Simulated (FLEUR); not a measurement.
# Collinear magnetic orders of CoTe with FLEUR, part 3 of 3

Wanted: the moments of CoTe and the energy of each order that was tried.

FLEUR MaX-R8.1; PBE with U = 3.5 eV on Co d; all-electron FLAPW, Dirac cores, scalar-relativistic bands.

So far, largest spin moment in the muffin-tin sphere (μB): step 2 (start 1: ferro ++) 1.42; step 3 (start 2: antiferro q=(0,1/2,0) +--+) 1.49; step 4 (run 3 (antiferro +-)) 1.38.

The database entry behind the starting cell differs from later determinations by our own check (0.1 to 0.3 % short, probably kX units), so it need not match the best structure at ambient conditions.

### Step 5. Order 4, typed as antiferro q=(0,1/2,0) +-+-

Reversing part of the moments tests the sign of the couplings between them.

The cell is doubled to 8 atoms to hold this order. The mesh is halved along the doubled vector, so that both cells sample the same points. The k list default-1 (kpts.xml, not shown) is a Γ-centred 8×4×4 mesh.

inp.xml reads:

```
<?xml version="1.0" encoding="UTF-8" standalone="no"?>
<fleurInput fleurInputVersion="0.39">
   <comment>
      CoTe
   </comment>
   <calculationSetup>
      <cutoffs Kmax="3.6" Gmax="10.8" GmaxXC="10.8" numbands="0"/>
      <scfLoop itmax="120" minDistance="0.0001" maxIterBroyd="15" imix="Anderson" alpha="0.05" precondParam="0.0" spinf="2.0" sdNocoIR="T"/>
      <coreElectrons ctail="T" frcor="F" kcrel="0" coretail_lmax="0"/>
      <xcFunctional name="pbe" relativisticCorrections="F"/>
      <magnetism jspins="2"/>
      <soc l_soc="F" theta="0.0" phi="0.0" spav="F"/>
      <expertModes spex="0" secvar="F"/>
      <geometryOptimization l_f="F" forcealpha="1.0" forcemix="BFGS" epsdisp="0.00001" epsforce="0.00001"/>
      <ldaU l_linMix="F" mixParam="0.05" spinf="1.0"/>
   </calculationSetup>
   <cell>
      <bzIntegration valenceElectrons="132.0" mode="hist" fermiSmearingEnergy="0.00183747">
         <kPointListSelection listName="default-1"/>
         <xi:include xmlns:xi="http://www.w3.org/2001/XInclude" href="kpts.xml"> </xi:include>
      </bzIntegration>
      <xi:include xmlns:xi="http://www.w3.org/2001/XInclude" href="sym.xml"> </xi:include>
      <bulkLattice scale="1.0">
         <bravaisMatrix>
            <row-1>    7.3434757201955998     0.0000000000000000     0.0000000000000000</row-1>
            <row-2>   -7.3434757201955998    12.7192730515033130     0.0000000000000000</row-2>
            <row-3>    0.0000000000000000     0.0000000000000000    10.1289320278560009</row-3>
         </bravaisMatrix>
      </bulkLattice>
   </cell>
   <atomSpecies>
      <species name="Cobalt (Co3.000" element="Co" atomicNumber="27">
         <mtSphere radius="2.41" gridPoints="797" logIncrement="0.015"/>
         <atomicCutoffs lmax="10" lnonsphr="8"/>
         <electronConfig flipSpins="F">
            <coreConfig>(1s1/2) (2s1/2) (2p1/2) (2p3/2)</coreConfig>
            <valenceConfig>(3s1/2) (3p1/2) (3p3/2) (4s1/2) (3d3/2) (3d5/2)</valenceConfig>
            <stateOccupation state="(3d3/2)" spinUp="2.0" spinDown="0.8"/>
            <stateOccupation state="(3d5/2)" spinUp="3.0" spinDown="1.2"/>
         </electronConfig>
         <energyParameters s="4" p="4" d="3" f="4"/>
         <ldaU l="2" U="3.5" J="0.0" l_amf="F"/>
         <lo type="SCLO" l="0" n="3" eDeriv="0"/>
         <lo type="SCLO" l="1" n="3" eDeriv="0"/>
      </species>
      <species name="Cobalt (Co-3.000" element="Co" atomicNumber="27">
         <mtSphere radius="2.41" gridPoints="797" logIncrement="0.015"/>
         <atomicCutoffs lmax="10" lnonsphr="8"/>
         <electronConfig flipSpins="F">
            <coreConfig>(1s1/2) (2s1/2) (2p1/2) (2p3/2)</coreConfig>
            <valenceConfig>(3s1/2) (3p1/2) (3p3/2) (4s1/2) (3d3/2) (3d5/2)</valenceConfig>
            <stateOccupation state="(3d3/2)" spinUp="0.8" spinDown="2.0"/>
            <stateOccupation state="(3d5/2)" spinUp="1.2" spinDown="3.0"/>
         </electronConfig>
         <energyParameters s="4" p="4" d="3" f="4"/>
         <ldaU l="2" U="3.5" J="0.0" l_amf="F"/>
         <lo type="SCLO" l="0" n="3" eDeriv="0"/>
         <lo type="SCLO" l="1" n="3" eDeriv="0"/>
      </species>
      <species name="Tellurium (Te)" element="Te" atomicNumber="52">
         <mtSphere radius="2.41" gridPoints="797" logIncrement="0.016"/>
         <atomicCutoffs lmax="10" lnonsphr="8"/>
         <electronConfig flipSpins="F">
            <coreConfig>(1s1/2) (2s1/2) (2p1/2) (2p3/2) (3s1/2) (3p1/2) (3p3/2) (4s1/2) (3d3/2) (3d5/2) (4p1/2) (4p3/2)</coreConfig>
            <valenceConfig>(5s1/2) (4d3/2) (4d5/2) (5p1/2) (5p3/2)</valenceConfig>
            <stateOccupation state="(5p1/2)" spinUp="0.666667" spinDown="0.666667"/>
            <stateOccupation state="(5p3/2)" spinUp="1.333333" spinDown="1.333333"/>
         </electronConfig>
         <energyParameters s="5" p="5" d="5" f="4"/>
         <lo type="SCLO" l="2" n="4" eDeriv="0"/>
      </species>
   </atomSpecies>
   <atomGroups>
      <atomGroup species="Cobalt (Co3.000">
         <relPos label="                   1">.0000000000 .0000000000 .0000000000</relPos>
         <relPos label="                   3">.0000000000 .0000000000 1.000/2.000</relPos>
         <force calculate="T" relaxXYZ="TTT"/>
      </atomGroup>
      <atomGroup species="Cobalt (Co-3.000">
         <relPos label="                   2">.0000000000 1.000/2.000 .0000000000</relPos>
         <relPos label="                   4">.0000000000 1.000/2.000 1.000/2.000</relPos>
         <force calculate="T" relaxXYZ="TTT"/>
      </atomGroup>
      <atomGroup species="Tellurium (Te)">
         <relPos label="                   5">1.000/3.000 1.000/3.000 1.000/4.000</relPos>
         <relPos label="                   8">-1.000/3.000 -1.000/3.000 -1.000/4.000</relPos>
         <force calculate="T" relaxXYZ="TTT"/>
      </atomGroup>
      <atomGroup species="Tellurium (Te)">
         <relPos label="                   6">1.000/3.000 -1.000/6.000 1.000/4.000</relPos>
         <relPos label="                   7">-1.000/3.000 1.000/6.000 -1.000/4.000</relPos>
         <force calculate="T" relaxXYZ="TTT"/>
      </atomGroup>
   </atomGroups>
   <output dos="F" band="F" slice="F">
      <bandDOS minEnergy="-.5*Htr" maxEnergy="0.5*Htr" sigma="0.015" storeEVData="T"/>
      <plotting iplot="0" polar="F">
         <plot TwoD="T" vec1="  1.0  0.0  0.0" vec2="  0.0  1.0  0.0" vec3="  0.0  0.0  1.0" zero="  0.0  0.0  0.0" file="plot"/>
      </plotting>
      <moessbauerParams electricFieldGradient="F" isomerShift="F" coreHyperfine="F" valenceHyperfine="F"/>
   </output>
</fleurInput>
```

crystal.txt reads:

```
CoTe
&input film=F cartesian=F /
3.88600000000  0.00000000000  0.00000000000
-3.88600000000  6.73074943820  0.00000000000
0.00000000000  0.00000000000  5.36000000000
1.8897261246
1.0 1.0 1.0

8
27 0.00000000000  0.00000000000  0.00000000000 : 3.000
27 0.00000000000  0.50000000000  0.00000000000 : -3.000
27 0.00000000000  0.00000000000  0.50000000000 : 3.000
27 0.00000000000  0.50000000000  0.50000000000 : -3.000
52 0.33333333340  0.33333333340  0.25000000000
52 0.33333333335  0.83333333335  0.25000000000
52 0.66666666665  0.16666666665  0.75000000000
52 0.66666666660  0.66666666660  0.75000000000

&kpt div1=8 div2=4 div3=4 gamma=T /
```

Started as:

```bash
$ OMP_NUM_THREADS=1 inpgen -f crystal.txt > inpgen.log  # inp.xml is then edited as shown
$ OMP_NUM_THREADS=1 mpirun -n 8 fleur_MPI > fleur.log
```

The program printed:

```text
[banner, memory and clock lines left out]
Welcome to FLEUR        (www.flapw.de)
      MaX-Release 8.1          (www.max-centre.eu)

 ========== k-point set info ==========
 Selected k-point list: default-1
 k-point list type: mesh
 0 x 0 x 0
 Number of k points: 56

 [... set-up left out ...]
 no density matrix found ... skipping LDA+U
 Reset of history
 Iteration:     1   Distance:      41.97069075 me/bohr^3
 Iteration:     2   Distance:      37.67633074 me/bohr^3
 Iteration:     3   Distance:      32.04067935 me/bohr^3
 Iteration:     4   Distance:      25.35372070 me/bohr^3
[...]
[... left out ...]
            <freeEnergy value="-32761.1609905916"/>
            <extrapolationTo0K value="-32761.1604152441"/>
         </totalEnergy>
         [... left out ...]
         <ldaUDensityMatrixConvergence>
            <distance spin="1" distance="0.000014"/>
            <distance spin="2" distance="0.000014"/>
         </ldaUDensityMatrixConvergence>
         <densityConvergence units="me/bohr^3">
            <chargeDensity spin="1" distance="0.0000582829"/>
            <chargeDensity spin="2" distance="0.0000598149"/>
            <overallChargeDensity distance="0.0000791504"/>
            <spinDensity distance="0.0000876621"/>
         </densityConvergence>
      </iteration>
```

The job ended after 9.1 min (8 MPI ranks of Arm Neoverse V2, shared host; peak memory 1.2 GiB).

Numbers from this step:

```yaml
free_energy: -891476.6056 eV
program_s_band_gap_on_this_mesh_in_a_metal_only_a_level_spacing: 5.70e-8 eV
magnetization: 0 μB
final_state: antiferromagnetic
largest_moment: 1.512 μB
```

It lies 133 meV a seeded atom over the first start, and its largest moment is 1.51 μB against 1.42 μB.

### Step 6. Order 5, typed as antiferro q=(0,0,1/2) +-+-

An opposed order shows whether neighbours prefer unlike signs.

This order needs a doubled cell of 8 atoms. The mesh is halved along the doubled vector, so that both cells sample the same points. The k list default-1 (kpts.xml, not shown) is a Γ-centred 8×8×2 mesh.

Edit inp.xml of step 5 so:

```diff
@@ -25,4 +25,4 @@
             <row-1>    7.3434757201955998     0.0000000000000000     0.0000000000000000</row-1>
-            <row-2>   -7.3434757201955998    12.7192730515033130     0.0000000000000000</row-2>
-            <row-3>    0.0000000000000000     0.0000000000000000    10.1289320278560009</row-3>
+            <row-2>   -3.6717378600977999     6.3596365257516565     0.0000000000000000</row-2>
+            <row-3>    0.0000000000000000     0.0000000000000000    20.2578640557120018</row-3>
          </bravaisMatrix>
@@ -75,3 +75,3 @@
          <relPos label="                   1">.0000000000 .0000000000 .0000000000</relPos>
-         <relPos label="                   3">.0000000000 .0000000000 1.000/2.000</relPos>
+         <relPos label="                   3">.0000000000 .0000000000 1.000/4.000</relPos>
          <force calculate="T" relaxXYZ="TTT"/>
@@ -79,4 +79,4 @@
       <atomGroup species="Cobalt (Co-3.000">
-         <relPos label="                   2">.0000000000 1.000/2.000 .0000000000</relPos>
-         <relPos label="                   4">.0000000000 1.000/2.000 1.000/2.000</relPos>
+         <relPos label="                   2">.0000000000 .0000000000 1.000/2.000</relPos>
+         <relPos label="                   4">.0000000000 .0000000000 -1.000/4.000</relPos>
          <force calculate="T" relaxXYZ="TTT"/>
@@ -84,4 +84,3 @@
       <atomGroup species="Tellurium (Te)">
-         <relPos label="                   5">1.000/3.000 1.000/3.000 1.000/4.000</relPos>
-         <relPos label="                   8">-1.000/3.000 -1.000/3.000 -1.000/4.000</relPos>
+         <relPos label="                   5">1.000/3.000 -1.000/3.000 1.000/8.000</relPos>
          <force calculate="T" relaxXYZ="TTT"/>
@@ -89,4 +88,8 @@
       <atomGroup species="Tellurium (Te)">
-         <relPos label="                   6">1.000/3.000 -1.000/6.000 1.000/4.000</relPos>
-         <relPos label="                   7">-1.000/3.000 1.000/6.000 -1.000/4.000</relPos>
+         <relPos label="                   6">1.000/3.000 -1.000/3.000 -3.000/8.000</relPos>
+         <force calculate="T" relaxXYZ="TTT"/>
+      </atomGroup>
+      <atomGroup species="Tellurium (Te)">
+         <relPos label="                   7">-1.000/3.000 1.000/3.000 3.000/8.000</relPos>
+         <relPos label="                   8">-1.000/3.000 1.000/3.000 -1.000/8.000</relPos>
          <force calculate="T" relaxXYZ="TTT"/>
```

crystal.txt reads:

```
CoTe
&input film=F cartesian=F /
3.88600000000  0.00000000000  0.00000000000
-1.94300000000  3.36537471910  0.00000000000
0.00000000000  0.00000000000  10.72000000000
1.8897261246
1.0 1.0 1.0

8
27 0.00000000000  0.00000000000  0.00000000000 : 3.000
27 0.00000000000  0.00000000000  0.50000000000 : -3.000
27 0.00000000000  0.00000000000  0.25000000000 : 3.000
27 0.00000000000  0.00000000000  0.75000000000 : -3.000
52 0.33333333333  0.66666666667  0.12500000000
52 0.33333333333  0.66666666667  0.62500000000
52 0.66666666667  0.33333333333  0.37500000000
52 0.66666666667  0.33333333333  0.87500000000

&kpt div1=8 div2=8 div3=2 gamma=T /
```

The program printed:

```text
[banner, memory and clock lines left out]
Welcome to FLEUR        (www.flapw.de)
      MaX-Release 8.1          (www.max-centre.eu)

 ========== k-point set info ==========
 Selected k-point list: default-1
 k-point list type: mesh
 0 x 0 x 0
 Number of k points: 24

 [... set-up left out ...]
 no density matrix found ... skipping LDA+U
 Reset of history
 Iteration:     1   Distance:      41.91624388 me/bohr^3
 Iteration:     2   Distance:      38.15358268 me/bohr^3
 Iteration:     3   Distance:      32.75307384 me/bohr^3
 Iteration:     4   Distance:      25.94714869 me/bohr^3
[...]
[... left out ...]
            <freeEnergy value="-32761.1661366461"/>
            <extrapolationTo0K value="-32761.1658009417"/>
         </totalEnergy>
         [... left out ...]
         <ldaUDensityMatrixConvergence>
            <distance spin="1" distance="0.000009"/>
            <distance spin="2" distance="0.000009"/>
         </ldaUDensityMatrixConvergence>
         <densityConvergence units="me/bohr^3">
            <chargeDensity spin="1" distance="0.0000571600"/>
            <chargeDensity spin="2" distance="0.0000563511"/>
            <overallChargeDensity distance="0.0000630929"/>
            <spinDensity distance="0.0000943647"/>
         </densityConvergence>
      </iteration>
```

Elapsed: 3.5 min, on 8 MPI ranks; peak memory 0.95 GiB; 28 min of CPU time.

Read from the output:

| Item | Value |
| --- | --- |
| free energy | -891476.7456 eV |
| program's band gap on this mesh (in a metal only a level spacing) | 3.81e-7 eV |
| magnetization | 0 μB |
| final state | antiferromagnetic |
| largest moment | 1.393 μB |

It lies 98.1 meV a seeded atom over the first start, and its largest moment is 1.39 μB against 1.42 μB.

### Step 7. Order 6, typed as no spin polarisation

A spinless run shows what the cell costs with no moments; under a U that can hold a penalty on part-filled orbitals beside the lost exchange.

The k list default-1 (kpts.xml, not shown) is a Γ-centred 8×8×4 mesh.

inp.xml reads:

```
<?xml version="1.0" encoding="UTF-8" standalone="no"?>
<fleurInput fleurInputVersion="0.39">
   <comment>
      CoTe
   </comment>
   <calculationSetup>
      <cutoffs Kmax="3.6" Gmax="10.8" GmaxXC="10.8" numbands="0"/>
      <scfLoop itmax="120" minDistance="0.0001" maxIterBroyd="15" imix="Anderson" alpha="0.05" precondParam="0.0" spinf="2.0" sdNocoIR="T"/>
      <coreElectrons ctail="T" frcor="F" kcrel="0" coretail_lmax="0"/>
      <xcFunctional name="pbe" relativisticCorrections="F"/>
      <magnetism jspins="1"/>
      <soc l_soc="F" theta="0.0" phi="0.0" spav="F"/>
      <expertModes spex="0" secvar="F"/>
      <geometryOptimization l_f="F" forcealpha="1.0" forcemix="BFGS" epsdisp="0.00001" epsforce="0.00001"/>
      <ldaU l_linMix="F" mixParam="0.05" spinf="1.0"/>
   </calculationSetup>
   <cell>
      <bzIntegration valenceElectrons="66.0" mode="hist" fermiSmearingEnergy="0.00183747">
         <kPointListSelection listName="default-1"/>
         <xi:include xmlns:xi="http://www.w3.org/2001/XInclude" href="kpts.xml"> </xi:include>
      </bzIntegration>
      <xi:include xmlns:xi="http://www.w3.org/2001/XInclude" href="sym.xml"> </xi:include>
      <bulkLattice scale="1.0">
         <bravaisMatrix>
            <row-1>    7.3434757201955998     0.0000000000000000     0.0000000000000000</row-1>
            <row-2>   -3.6717378600977999     6.3596365257516565     0.0000000000000000</row-2>
            <row-3>    0.0000000000000000     0.0000000000000000    10.1289320278560009</row-3>
         </bravaisMatrix>
      </bulkLattice>
   </cell>
   <atomSpecies>
      <species name="Cobalt (Co)" element="Co" atomicNumber="27">
         <mtSphere radius="2.41" gridPoints="797" logIncrement="0.015"/>
         <atomicCutoffs lmax="10" lnonsphr="8"/>
         <electronConfig flipSpins="F">
            <coreConfig>(1s1/2) (2s1/2) (2p1/2) (2p3/2)</coreConfig>
            <valenceConfig>(3s1/2) (3p1/2) (3p3/2) (4s1/2) (3d3/2) (3d5/2)</valenceConfig>
            <stateOccupation state="(3d3/2)" spinUp="1.400000" spinDown="1.400000"/>
            <stateOccupation state="(3d5/2)" spinUp="2.100000" spinDown="2.100000"/>
         </electronConfig>
         <energyParameters s="4" p="4" d="3" f="4"/>
         <ldaU l="2" U="3.5" J="0.0" l_amf="F"/>
         <lo type="SCLO" l="0" n="3" eDeriv="0"/>
         <lo type="SCLO" l="1" n="3" eDeriv="0"/>
      </species>
      <species name="Tellurium (Te)" element="Te" atomicNumber="52">
         <mtSphere radius="2.41" gridPoints="797" logIncrement="0.016"/>
         <atomicCutoffs lmax="10" lnonsphr="8"/>
         <electronConfig flipSpins="F">
            <coreConfig>(1s1/2) (2s1/2) (2p1/2) (2p3/2) (3s1/2) (3p1/2) (3p3/2) (4s1/2) (3d3/2) (3d5/2) (4p1/2) (4p3/2)</coreConfig>
            <valenceConfig>(5s1/2) (4d3/2) (4d5/2) (5p1/2) (5p3/2)</valenceConfig>
            <stateOccupation state="(5p1/2)" spinUp="0.666667" spinDown="0.666667"/>
            <stateOccupation state="(5p3/2)" spinUp="1.333333" spinDown="1.333333"/>
         </electronConfig>
         <energyParameters s="5" p="5" d="5" f="4"/>
         <lo type="SCLO" l="2" n="4" eDeriv="0"/>
      </species>
   </atomSpecies>
   <atomGroups>
      <atomGroup species="Cobalt (Co)">
         <relPos label="                   1">.0000000000 .0000000000 .0000000000</relPos>
         <relPos label="                   2">.0000000000 .0000000000 1.000/2.000</relPos>
         <force calculate="T" relaxXYZ="TTT"/>
      </atomGroup>
      <atomGroup species="Tellurium (Te)">
         <relPos label="                   3">1.000/3.000 -1.000/3.000 1.000/4.000</relPos>
         <relPos label="                   4">-1.000/3.000 1.000/3.000 -1.000/4.000</relPos>
         <force calculate="T" relaxXYZ="TTT"/>
      </atomGroup>
   </atomGroups>
   <output dos="F" band="F" slice="F">
      <bandDOS minEnergy="-.5*Htr" maxEnergy="0.5*Htr" sigma="0.015" storeEVData="T"/>
      <plotting iplot="0" polar="F">
         <plot TwoD="T" vec1="  1.0  0.0  0.0" vec2="  0.0  1.0  0.0" vec3="  0.0  0.0  1.0" zero="  0.0  0.0  0.0" file="plot"/>
      </plotting>
      <moessbauerParams electricFieldGradient="F" isomerShift="F" coreHyperfine="F" valenceHyperfine="F"/>
   </output>
</fleurInput>
```

crystal.txt reads:

```
CoTe
&input film=F cartesian=F /
3.88600000000  0.00000000000  0.00000000000
-1.94300000000  3.36537471910  0.00000000000
0.00000000000  0.00000000000  5.36000000000
1.8897261246
1.0 1.0 1.0

4
27 0.00000000000  0.00000000000  0.00000000000
27 0.00000000000  0.00000000000  0.50000000000
52 0.33333333333  0.66666666667  0.25000000000
52 0.66666666667  0.33333333333  0.75000000000

&kpt div1=8 div2=8 div3=4 gamma=T /
```

The program printed:

```text
[banner, memory and clock lines left out]
Welcome to FLEUR        (www.flapw.de)
      MaX-Release 8.1          (www.max-centre.eu)

 ========== k-point set info ==========
 Selected k-point list: default-1
 k-point list type: mesh
 0 x 0 x 0
 Number of k points: 32

 [... set-up left out ...]
 no density matrix found ... skipping LDA+U
 Reset of history
 Iteration:     1   Distance:      33.35434961 me/bohr^3
 Iteration:     2   Distance:      28.45884356 me/bohr^3
 Iteration:     3   Distance:      18.02276845 me/bohr^3
 Iteration:     4   Distance:      13.02593051 me/bohr^3
[...]
<sumOfEigenvalues value="    -9843.6614335077">
               <coreElectrons value="-9797.4831085468"/>
               <valenceElectrons value="-46.1783249609"/>
            </sumOfEigenvalues>
         [... left out ...]
            <freeEnergy value="-16380.5536272805"/>
            <extrapolationTo0K value="-16380.5532546973"/>
         </totalEnergy>
         [... left out ...]
         <ldaUDensityMatrixConvergence>
            <distance spin="1" distance="0.000007"/>
         </ldaUDensityMatrixConvergence>
         <densityConvergence units="me/bohr^3">
            <chargeDensity spin="1" distance="0.0000851592"/>
         </densityConvergence>
      </iteration>
```

The job ended after 14 s (8 MPI ranks; peak memory 0.39 GiB).

This step gave:

| Property | Result |
| --- | --- |
| free energy | -445737.5717 eV |
| program's band gap on this mesh (in a metal only a level spacing) | 0.009874 eV |
| final state | non-magnetic (no spin polarisation) |

It lies 499 meV a seeded atom over the first start.

### Step 8. Ranking

Free energies are divided by the number of seeded atoms, so that cells of unlike size compare. Wavevectors q in the names are fractions of the primitive cell's reciprocal vectors.

Orders:

```tsv
start	final state	typed order kept	energy over the lowest (meV a seeded atom)	largest sphere moment (μB)	net moment (μB a primitive cell)	mesh matched	CPU time (s)
ferro ++	ferromagnetic, with opposed induced moments	yes	0	1.421	2.384	yes	299.1
antiferro q=(0,1/2,0) +--+	antiferromagnetic	yes	18.83	1.491	0	yes	2509
antiferro +-	antiferromagnetic	yes	206.5	1.381	0	yes	401.9
antiferro q=(0,1/2,0) +-+-	antiferromagnetic	yes	133.2	1.512	0	yes	4371
antiferro q=(0,0,1/2) +-+-	antiferromagnetic	yes	98.14	1.393	0	yes	1678
no spin polarisation	non-magnetic	-	498.7	0	0	yes	113
```

### Step 9. Outcome

```yaml
lowest_state_found: ferromagnetic (typed ferro ++)
largest_site_spin_moment: 1.42 μB
next_finished_state: antiferromagnetic, 18.8 meV a seeded atom higher
spinless_run_over_the_lowest_under_a_u_no_clean_measure_of_the_moments: 499 meV a seeded atom
```

What this shows: The lowest state found is ferromagnetic, reached from the start ferro ++, with moments up to 1.42 μB. The next finished state costs 19 meV a seeded atom. Under a U a spinless run can be left with part-filled orbitals, which the U penalises, or fall into a low-spin state, so its energy is no clean measure of what the moments gain. This is the lowest of 6 finished starts, no proof of the ground state.

[Logs and program files are shortened in this print: banners, set-up blocks, solver, clock and traceback lines can be left out without a mark of their own.]

[Logs are printed without paths, hosts, clocks, repeated set-up lines and the standing remarks that a program may print on its own settings, such as how far it seeks lower states.]

[Hosts, paths, dates, database ids (printed as entryN), source tags and the programs' standing remarks are cut or masked in the printed files.]

[Where a cell is said to come from a database of computed structures, the database is the Materials Project.]
